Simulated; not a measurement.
# Charge state +1 of Ta_Zn in ZnS (F-43m), part 2 of 2

How does the lattice of ZnS (F-43m) respond to Ta_Zn at charge +1, and which states lie at the filling edge? The model is a cell of 54 host atoms with 1 Zn taken out and 1 Ta put in.

Plane-wave PAW DFT, r2SCAN; relaxation and single points of a defect supercell at fixed charge in a uniform background.

So far: Starting point; Geometry, r2SCAN.

## (3) Single point

Level of this step: plane-wave PAW DFT, r2SCAN; single point of a charged defect supercell on the structure relaxed with r2SCAN; PAW set soft_1.

The relaxed structure is kept and the sampling changed to a 2×2×2 shifted mesh. This run also reports how far each state near the gap is spread, and the spin density at the nuclei.

The sampling is now a 2×2×2 shifted mesh.

The input, qp1_M2.point/input.yaml:

```yaml
crystal:
  checkpoint: "../qp1_M2.relax.run"
  host: checkpoint
total_charge: 1
basis:
  ecutwfc: 500
  xc_grid: 2
hamiltonian:
  xc: r2scan
  pseudopotentials: { kind: paw, paw: { folder: soft_1 } }
kpoints:
  mp_grid: { grid: [2, 2, 2], shift: [0.5, 0.5, 0.5] }
magnetization:
  spin_polarized: true
  initial_magnetization: 2
  spin_locking: { lock_magnetization: hard }
scf:
  occupations: { method: fermi_dirac, width: 0.01 }
  max_iter: 80
output:
  forces: true
  eigenvalues: true
  charged_corrections:
    epsilon: 6.09
    static_epsilon: 9.21
    defect_position: [0.666667, 0.333333, 0.666667]
  eigenstates: { localisation: true }
  populations: true
  efg: {}
  band_densities: [{ bands: [v1, v1] }, { bands: [c1, c1] }]
  write_density: true
  write_potential: true
  volumetric_format: npy
  elf: true
checkpoint:
  read: "../qp1_M2.relax.run"
  write: "../qp1_M2.point.run"
  compress: false
  write_wavefunctions: false
  write_every: 100000
```

On the command line:

```
> dft run input.yaml --threads 8 --pin off --max-ram 15073MiB --backend cpu --events-out ev --progress --plain --runs-dir out
```

Numbers of over 12 decimals in the logs are rounded to 6 here.

Output:

```text
[...]
crystal.checkpoint: the structure is that of <dir>, a `relax` run, at its step 4: its result, under r2scan at a charge of 1 e; 54 atoms read, 0 with a starting moment; crystal.structure_sha256 for this input is
Ta: output.efg is read without spin–orbit coupling, which moves field gradients at and beside such atoms by some per cent and up to a factor of two; PAW files take it under magnetization.noncollinear and magnetization.spin_orbit
[...]
Crystal: 54 atoms, lattice volume = 1057.178 Å³
Basis set: ecut = 500 eV, 26813 PW (Γ), exchange–correlation on 180×180×180 points (8 copies of the dense FFT grid, shifted against one another)
Bands: 298, of which v1, the nominal top of the filled ones, is band 243 counted from 1 (242 counted from 0)
Symmetry: 1 space group operations
[...]
k-points: 4 of 8 (time reversal used)
[...]
Stability of the state it starts from, as read at its close in the collinear treatment: not read, because the mixer in use, unlike msr1, does not test its closes by its own steps (another_mixer); its run was given moments
Starting moments: Σ|m| = 2 μB on 54 of 54 sites; this step starts from the density that it was given
[...]
SCF iter  11: F=-120927.851194 eV  HF=-120927.851194 eV  |F-HF|=3.26e-8  |Δ(HF+E_count)|=   8.82e-9  Δρ=8.74e-7 (↑8.25e-7 ↓8.74e-7)  dr2=2.07e-8  dr2_τ=2.52e-10  dr2_m=9.43e-10  M=2.000 μB ∫|m|=2.225 μB  ethr=1.96e-11  ⟨swp⟩=9.0  Hψ=16984  notcnv=0
SCF 1 converged in 11 iterations: F = -120927.851194 eV  dr2 = 2.07e-8
[...]
this state was not tested for a lower state beside it, because the mixer in use, unlike msr1, does not test its closes by its own steps (another_mixer; see scf.mixing.algorithm and scf.lower_state_search)
SCF converged after 11 iterations
Magnetization: 2.0000 μB (244.0000 up, 242.0000 down)
Absolute magnetization: 2.2354 μB (∫|ρ↑−ρ↓|, with the PAW one-centre terms)
[...]
Per-site moments (μB) at R_I (Å): [(1.2818947920448136e-5, 0.959695), (0.00352116, 0.953966), (1.1895334702116671e-5, 0.957121), [... 51 left out ...]
Free energy (F): -120927.851194 eV
[...]
Internal energy: -120927.851194 eV  (E = F + TS)
E sigma→0 (E₀):  -120927.851194 eV
Fermi energy:    7.931712 (↑ 7.931712, ↓ 7.215559) eV
[...]
--- Forces (eV/Å), atoms counted from 1 ---
  atom   1  Zn     0.03093511     0.03001177     0.03066824
  atom   2  S     -0.03097640     0.05752116    -0.03286082
  [... 2 atoms left out ...]
  atom   5  Zn     0.01908710     0.01922957    -0.00122052
  [... 3 atoms left out ...]
  atom   9  Zn     0.02443805    -0.01046175     0.01807049
  [... 12 atoms left out ...]
  atom  22  S     -0.05014157    -0.04311490    -0.04905642
  [... 1 atom left out ...]
  atom  24  S      0.06058487     0.05943545    -0.05494818
  [... 3 atoms left out ...]
  atom  28  S      0.05663689    -0.04719064     0.05771297
  [... 8 atoms left out ...]
  atom  37  Zn    -0.00318352     0.02176377     0.01976715
  [... 2 atoms left out ...]
  atom  40  S     -0.05337776     0.06131969     0.06063882
  [... 4 atoms left out ...]
  atom  45  Zn     0.04317911     0.04040315     0.01066324
  [... 1 atom left out ...]
  atom  47  Ta    -0.07949340    -0.08898343    -0.08098525
  [... 3 atoms left out ...]
  atom  51  Zn     0.00142546     0.02294177     0.02187340
  [... 3 atoms left out ...]
  max |Σ_I F_I| component: 4.45e-4 eV/Å
--- PAW observables at the nuclei: V_zz in 10²¹ V/m², potentials from the cell's mean, atoms counted from 1 ---
  [... 8 lines on atoms farther from the defect left out ...]
  atom   5  Zn V_zz =    +2.383454   η = 0.0937   by run symmetry: allowed
            electrostatic potential = -3942.597590 V   contact ρ = 169878.703005 e/Å³   contact ρ_s (e/Å³): all electrons +0.726771, valence +0.722122
  [... 6 lines on atoms farther from the defect left out ...]
  atom   9  Zn V_zz =    +2.371686   η = 0.1054   by run symmetry: allowed
[...]
atom  22  S  V_zz =    -1.088230   η = 0.0137   by run symmetry: allowed
[...]
atom  24  S  V_zz =    -1.451896   η = 0.0793   by run symmetry: allowed
[...]
atom  28  S  V_zz =    -1.465917   η = 0.0839   by run symmetry: allowed
[...]
atom  37  Zn V_zz =    +2.367539   η = 0.1049   by run symmetry: allowed
[...]
atom  40  S  V_zz =    -1.460278   η = 0.0801   by run symmetry: allowed
[...]
atom  45  Zn V_zz =    +2.398064   η = 0.0745   by run symmetry: allowed
[...]
atom  47  Ta V_zz =    +1.093982   η = 0.0526   by run symmetry: allowed
[...]
atom  51  Zn V_zz =    +2.395558   η = 0.1113   by run symmetry: allowed
[...]
--- Charged-cell corrections in eV (Makov–Payne, q = +1.000 e, ε = 6.090 of the electrons, 9.210 with the ions) ---
[...]
E_corr1          = +0.335193  (monopole, q²α_M/2εL)
  F Makov-Payne    = n/a  (the rows are of the electrons' constant alone; dft place-levels tells what screens the charge)
[...]
--- Band table (eV; the first three rows and the last of 8) ---
[...]
[... further k-points left out ...]
--- Löwdin populations: 54 sites ---
  site symbol       q [e]    m [muB]
     0     Zn     10.6705    -0.0000
     1      S      7.1191     0.0049
  [... 2 atoms left out ...]
     4     Zn     10.6764     0.0100
  [... 3 atoms left out ...]
     8     Zn     10.6764     0.0100
  [... 12 atoms left out ...]
    21      S      6.8196    -0.0072
  [... 1 atom left out ...]
    23      S      6.8177    -0.0069
  [... 3 atoms left out ...]
    27      S      6.8181    -0.0069
  [... 8 atoms left out ...]
    36     Zn     10.6764     0.0100
  [... 2 atoms left out ...]
    39      S      6.8177    -0.0069
  [... 4 atoms left out ...]
    44     Zn     10.6771     0.0103
  [... 1 atom left out ...]
    46     Ta     12.3615     1.6986
  [... 3 atoms left out ...]
    50     Zn     10.6765     0.0100
  [... 3 atoms left out ...]
  spilling = 0.010351 (of n_electrons = 486.000000)
--- Band densities, each state counted as filled ---
  window                                       electrons  max residual (eV)  cut levels
  bands: [v1, v1]                    1.000000 + 1.000000             2.1e-4           2
  bands: [c1, c1]                    1.000000 + 1.000000             2.1e-4           2
```

The job ended after 4.8 min (8 threads of Intel Xeon Platinum 8259CL at 2.50GHz (Skylake/Cascade Lake), shared host; peak memory 13 GiB).

Reading the cycles: dr2 is the Hartree energy of the density residual (eV), the measure of convergence; HF is the Harris–Foulkes estimate of the energy, which meets the free energy F at convergence.

Under r2SCAN at a 2×2×2 shifted mesh the largest force component on this structure is 0.09 eV/Å.

From eigenstates.tsv, first k-point; energies on the run's zero. The participation number counts the atoms that a state is spread over, of 54; bands count from 0.

```
spin  band  energy (eV)  occupation  participation  largest share on  share
down   236        5.078        1.00           35.3               S26   0.04
down   237        5.202        1.00           37.1               S14   0.05
down   238        5.249        1.00           39.7               S14   0.04
down   239        5.250        1.00           39.6                S2   0.04
down   240        5.662        1.00           35.3               S18   0.05
down   241        5.662        1.00           35.3                S8   0.05
down   242        8.772        0.00            3.8              Ta47   0.49
down   243        8.772        0.00            3.8              Ta47   0.49
down   244        8.897        0.00           34.7              Ta47   0.11
down   245        9.103        0.00            9.5              Ta47   0.30
down   246        9.225        0.00            5.1              Ta47   0.42
  up   238        5.237        1.00           39.6               S14   0.04
  up   239        5.237        1.00           39.5                S2   0.04
  up   240        5.654        1.00           35.0               S18   0.05
  up   241        5.655        1.00           35.0                S8   0.05
  up   242        7.121        1.00            3.0              Ta47   0.57
  up   243        7.122        1.00            3.0              Ta47   0.57
  up   244        8.687        0.00            6.1              Ta47   0.38
  up   245        8.880        0.00            4.5              Ta47   0.45
  up   246        8.882        0.00            4.5              Ta47   0.45
  up   247        8.957        0.00           43.8              Ta47   0.08
  up   248        9.712        0.00           49.1              Zn31   0.03
```

Under r2SCAN at the first k-point of a 2×2×2 shifted mesh, the highest filled state is spin up, spread over 3 of 54 atoms, and the lowest empty one, 1.57 eV above it, is spin up, spread over 6 of 54 atoms.

Valence electrons by atom (Löwdin), nearest atoms first, with the excess over far atoms of the same element, which can also hold differences between inequivalent host sites (the log counts sites from 0):

```
atom  distance from the centre (Å)  electrons  excess
Ta47                          0.03     12.361       -
 S22                          2.36      6.820  -0.302
 S40                          2.39      6.818  -0.304
 S24                          2.39      6.818  -0.304
 S28                          2.39      6.818  -0.304
 Zn5                          3.86     10.676   0.006
 Zn9                          3.86     10.676   0.006
Zn51                          3.86     10.677   0.006
```

The largest moments in the atoms' spheres: Ta47 0.90, Zn43 0.01, Zn11 0.01, Zn53 0.01, Zn29 0.01, Zn45 0.01 μB.

Isotropic hyperfine couplings from the contact spin densities (Fermi contact term with core polarisation, no dipolar part), the largest:

```
atom  isotope  distance from the centre (Å)  contact spin density (e/Å³)  A (MHz)
Ta47    181Ta                          0.03                        -1.85    -74.4
Zn43     67Zn                          3.87                        0.762     15.8
Zn11     67Zn                          3.87                        0.761     15.8
Zn53     67Zn                          3.87                        0.757     15.7
Zn29     67Zn                          3.87                        0.748     15.5
Zn45     67Zn                          3.86                        0.747     15.5
Zn41     67Zn                          3.87                        0.745     15.5
Zn25     67Zn                          3.87                        0.730     15.1
 Zn9     67Zn                          3.86                        0.730     15.1
Zn37     67Zn                          3.86                        0.729     15.1
```

Spin density in the ac plane at fractional y = 0.333, through the centre, with atoms of Zn and Ta within 0.45 Å of it.

Ten even steps from '_' (-0.01 e/Å³) to '@' (0.16 e/Å³), each cell a mean:
```
__________________________......____....________________________
________________________________________________________________
________________________________________________________________
________________________________________________________________
__________________________________..::::::....__________________
________________________________..::==****++--....______________
________________________________..::**@@@@%%%%++::..____________
__________________________________::==%%##++##%%==::____________
__________________________________..::**%%**##@@**--..__________
__________________________....______..::++##@@@@**--..______....
______________________________..________..::--==--::..________..
____________________________________________........____________
____________________________________..______________________....
____________________________________......__________________....
________________________________________________________________
________________________________________________________________
________________________________________________________________
________________________________________________________________
________________________________________________________________
________________________________________________________________
________________________________________________________________
________________________________________________________________
________________________________________________________________
________________________________________________________________
```
Columns run along a (11.4 Å), rows up along c (11.4 Å). Atoms in or near the plane, at fractional coordinates: Zn at (0.00, 0.00), Zn at (0.00, 0.33), Zn at (0.00, 0.67), Zn at (0.33, 0.00), Zn at (0.33, 0.33), Zn at (0.33, 0.67), Zn at (0.67, 0.00), Zn at (0.67, 0.33), Ta at (0.67, 0.67).

Valence density in the ac plane at fractional y = 0.333, through the centre, with atoms of Zn and Ta within 0.45 Å of it. It is the smooth field of the valence electrons, not physical close to the nuclei.

Values in e/Å³, 13 rows by 16 columns, each cell a mean:
```
 7  1  0  0  1  6  1  0  0  0  3  4  0  0  0  2
 0  0  0  1  1  0  0  0  1  1  0  0  0  0  1  0
 0  0  0  0  0  0  0  0  0  0  0  0  0  0  0  0
 3  0  0  0  3  5  0  0  0  1  3  1  0  0  0  4
14  1  0  0  2 15  2  0  0  1  3  4  1  0  0  4
 0  0  0  1  1  0  0  0  1  1  1  1  0  1  1  0
 0  0  0  0  0  0  0  0  0  1  0  0  0  0  0  0
 0  0  0  0  1  1  0  0  0  0  1  0  0  0  0  1
15  1  0  0  3 18  2  0  0  1 15  7  0  0  0  7
 3  1  0  1  1  2  1  0  1  1  1  2  0  1  1  1
 0  0  0  1  1  0  0  0  0  1  0  0  0  0  1  0
 0  0  0  0  1  0  0  0  0  0  0  0  0  0  0  0
 9  0  0  0  4 14  1  0  0  1 13  4  0  0  0  8
```
Columns run along a (11.4 Å), rows up along c (11.4 Å). Atoms in or near the plane, at fractional coordinates: Zn at (0.00, 0.00), Zn at (0.00, 0.33), Zn at (0.00, 0.67), Zn at (0.33, 0.00), Zn at (0.33, 0.33), Zn at (0.33, 0.67), Zn at (0.67, 0.00), Zn at (0.67, 0.33), Ta at (0.67, 0.67).

Electrostatic potential energy in the ac plane at fractional y = 0.333, through the centre, with atoms of Zn and Ta within 0.45 Å of it. With pseudopotentials it is smooth inside the atoms' cores, unlike the true potential.

Ten even steps from '_' (-59 eV) to '@' (10 eV), each cell a mean:
```
__..==%%@@@@@@@@%%++..__::##@@@@@@@@@@%%==..__--##@@@@@@@@@@**::
++++**%%@@%%##%%%%%%##++++##@@@@%%##%%@@%%##++**%%@@@@%%##%%@@##
@@@@@@@@@@@@##**##@@@@@@@@@@@@@@%%####%%@@@@@@@@@@@@@@%%**##%%@@
@@@@@@@@@@@@@@%%%%%%@@@@@@@@@@@@@@%%%%%%@@@@@@@@@@@@@@@@%%%%%%@@
@@@@@@@@@@@@@@@@@@@@@@@@@@@@@@@@@@@@%%%%@@@@@@@@@@@@@@@@@@@@@@@@
%%@@@@@@@@@@@@@@%%##%%@@@@@@@@@@@@%%%%****##%%@@@@@@@@@@@@%%####
--**@@@@@@@@@@%%++::::++%%@@@@@@@@%%##==::::++##@@@@@@@@@@##==::
__..**@@@@@@@@%%++..____==%%@@@@@@@@##==____..==##@@@@@@@@%%==__
__..==%%@@@@@@@@%%==..__::##@@@@@@@@%%##--..__::**%%@@@@@@@@##--
**++**%%@@%%##%%%%%%##++++##@@@@%%##%%%%##++====**%%%%%%%%%%@@%%
@@@@@@@@@@@@##**##@@@@@@@@@@@@@@%%####%%@@%%%%%%%%@@@@%%####%%@@
@@@@@@@@@@@@@@%%%%%%@@@@@@@@@@@@@@%%##%%@@@@@@@@@@@@@@@@%%%%%%@@
@@@@@@@@@@@@@@@@@@@@@@@@@@@@@@@@@@@@@@@@@@@@@@@@@@@@@@@@@@@@@@@@
@@@@@@@@@@@@@@@@%%##%%@@@@@@@@@@@@@@@@%%%%@@@@@@@@@@@@@@@@@@%%%%
==##@@@@@@@@@@%%**--::++%%@@@@@@@@@@%%++--==**@@@@@@@@@@@@##==--
__::##@@@@@@@@@@**..____==%%@@@@@@@@%%==____..++%%@@@@@@@@##--__
____==%%@@@@@@@@%%++..__::**@@@@@@@@@@##--____--##@@@@@@@@@@**::
++==++%%@@%%##%%%%%%##++++##@@@@%%##%%@@%%++==++##@@@@%%##%%@@##
@@%%%%@@@@%%##**##@@@@@@@@@@@@@@%%##**%%@@@@%%%%@@@@@@%%**##%%@@
@@@@@@@@@@@@@@%%%%%%@@@@@@@@@@@@@@%%%%%%@@@@@@@@@@@@@@@@%%%%%%@@
@@@@@@@@@@@@@@@@@@@@@@@@@@@@@@@@@@@@@@@@@@@@@@@@@@@@@@@@@@@@@@@@
@@@@@@@@@@@@@@@@%%##%%@@@@@@@@@@@@@@@@####%%@@@@@@@@@@@@@@%%%%%%
==##@@@@@@@@@@%%++::::++%%@@@@@@@@@@%%==::::++%%@@@@@@@@@@##==::
__::##@@@@@@@@%%++..____==%%@@@@@@@@%%++______++%%@@@@@@@@##--__
```
Columns run along a (11.4 Å; values clipped at the 3rd and 97th percentile), rows up along c (11.4 Å). Atoms in or near the plane, at fractional coordinates: Zn at (0.00, 0.00), Zn at (0.00, 0.33), Zn at (0.00, 0.67), Zn at (0.33, 0.00), Zn at (0.33, 0.33), Zn at (0.33, 0.67), Zn at (0.67, 0.00), Zn at (0.67, 0.33), Ta at (0.67, 0.67).

From the caveats of place-levels on the r2SCAN run of this state at a 2×2×2 shifted mesh, each cut to its opening words:

- charge +1 (2 μB): its alignment with the host at atomic sites is doubtful: the mean over the far sites moves by -0.0628 eV from their farther parts to their nearer, more than [...]
- charge +1 (2 μB): flagged: stability check not made

## (4) What came out

| Quantity | Value |
| --- | --- |
| charge | +1 |
| total moment | 2.00 μB, locked in the input |
| energy gained in the first finished relaxation of this state as set up | 0.83 eV, from the randomly displaced start |
| largest displacement from the ideal sites | 0.06 Å |
| neighbours of Ta47 | S 2.38, S 2.38, S 2.38, S 2.39, Zn 3.84, Zn 3.85, Zn 3.85, Zn 3.86, Zn 3.86, Zn 3.86, Zn 3.86, Zn 3.86, Zn 3.87, Zn 3.89 Å |
| correction by place-levels, image charge and alignment (r2SCAN) | 0.38 eV |
| move of Ta47 off its site | 0.03 Å |
| highest filled state at the first k-point | spin up, spread over 3 of 54 atoms |
| lowest empty state at the first k-point | 1.57 eV above it, spin up, spread over 6 of 54 atoms |
| largest contact hyperfine coupling | -74 MHz (181Ta, Ta47) |

At charge +1 the cell relaxes by 0.83 eV from its start (a figure that depends in part on that start) in its first finished relaxation; after the last one (r2SCAN) atoms stand up to 0.06 Å from the ideal sites; at the first k-point the highest filled state is spread over 3 of 54 atoms and the lowest empty one lies 1.57 eV above it. place-levels (r2SCAN) holds charge +1 at 2 μB (lowest) and 0 μB (0.74 eV over the lowest), and puts (+2/+1) at 0.86 eV and (+1/0) at 2.80 eV above the valence top, with a gap of 2.70 eV. The energy fell by 0.829 eV from the randomly displaced start; against the sites as typed, Zn51 ends farthest off, by 0.06 Å, once the mean shift is taken out. Against a neutral run at the same places, place-levels reads the difference in charge as narrow (1.56 Å where it is widest against the cell, wide from 1.62 Å); the carrier so read can be that of either run. What this leaves open: r2SCAN makes the gap too small and tends to spread out bound carriers; spin–orbit coupling, which can matter with heavy atoms, is left out.

[Logs are printed without paths, hosts, clocks, repeated set-up lines and the standing remarks that a program may print on its own settings, such as how far it seeks lower states.]

[Hosts, paths, dates, database ids (printed as entryN), source tags and the programs' standing remarks are cut or masked in the printed files.]

[A defect's name tells the site on which it was built; relaxed atoms can leave that site.]

[For some hosts the program warned that the k-mesh of the response run may be too coarse for force constants and the static dielectric constant; such warnings are not shown here.]
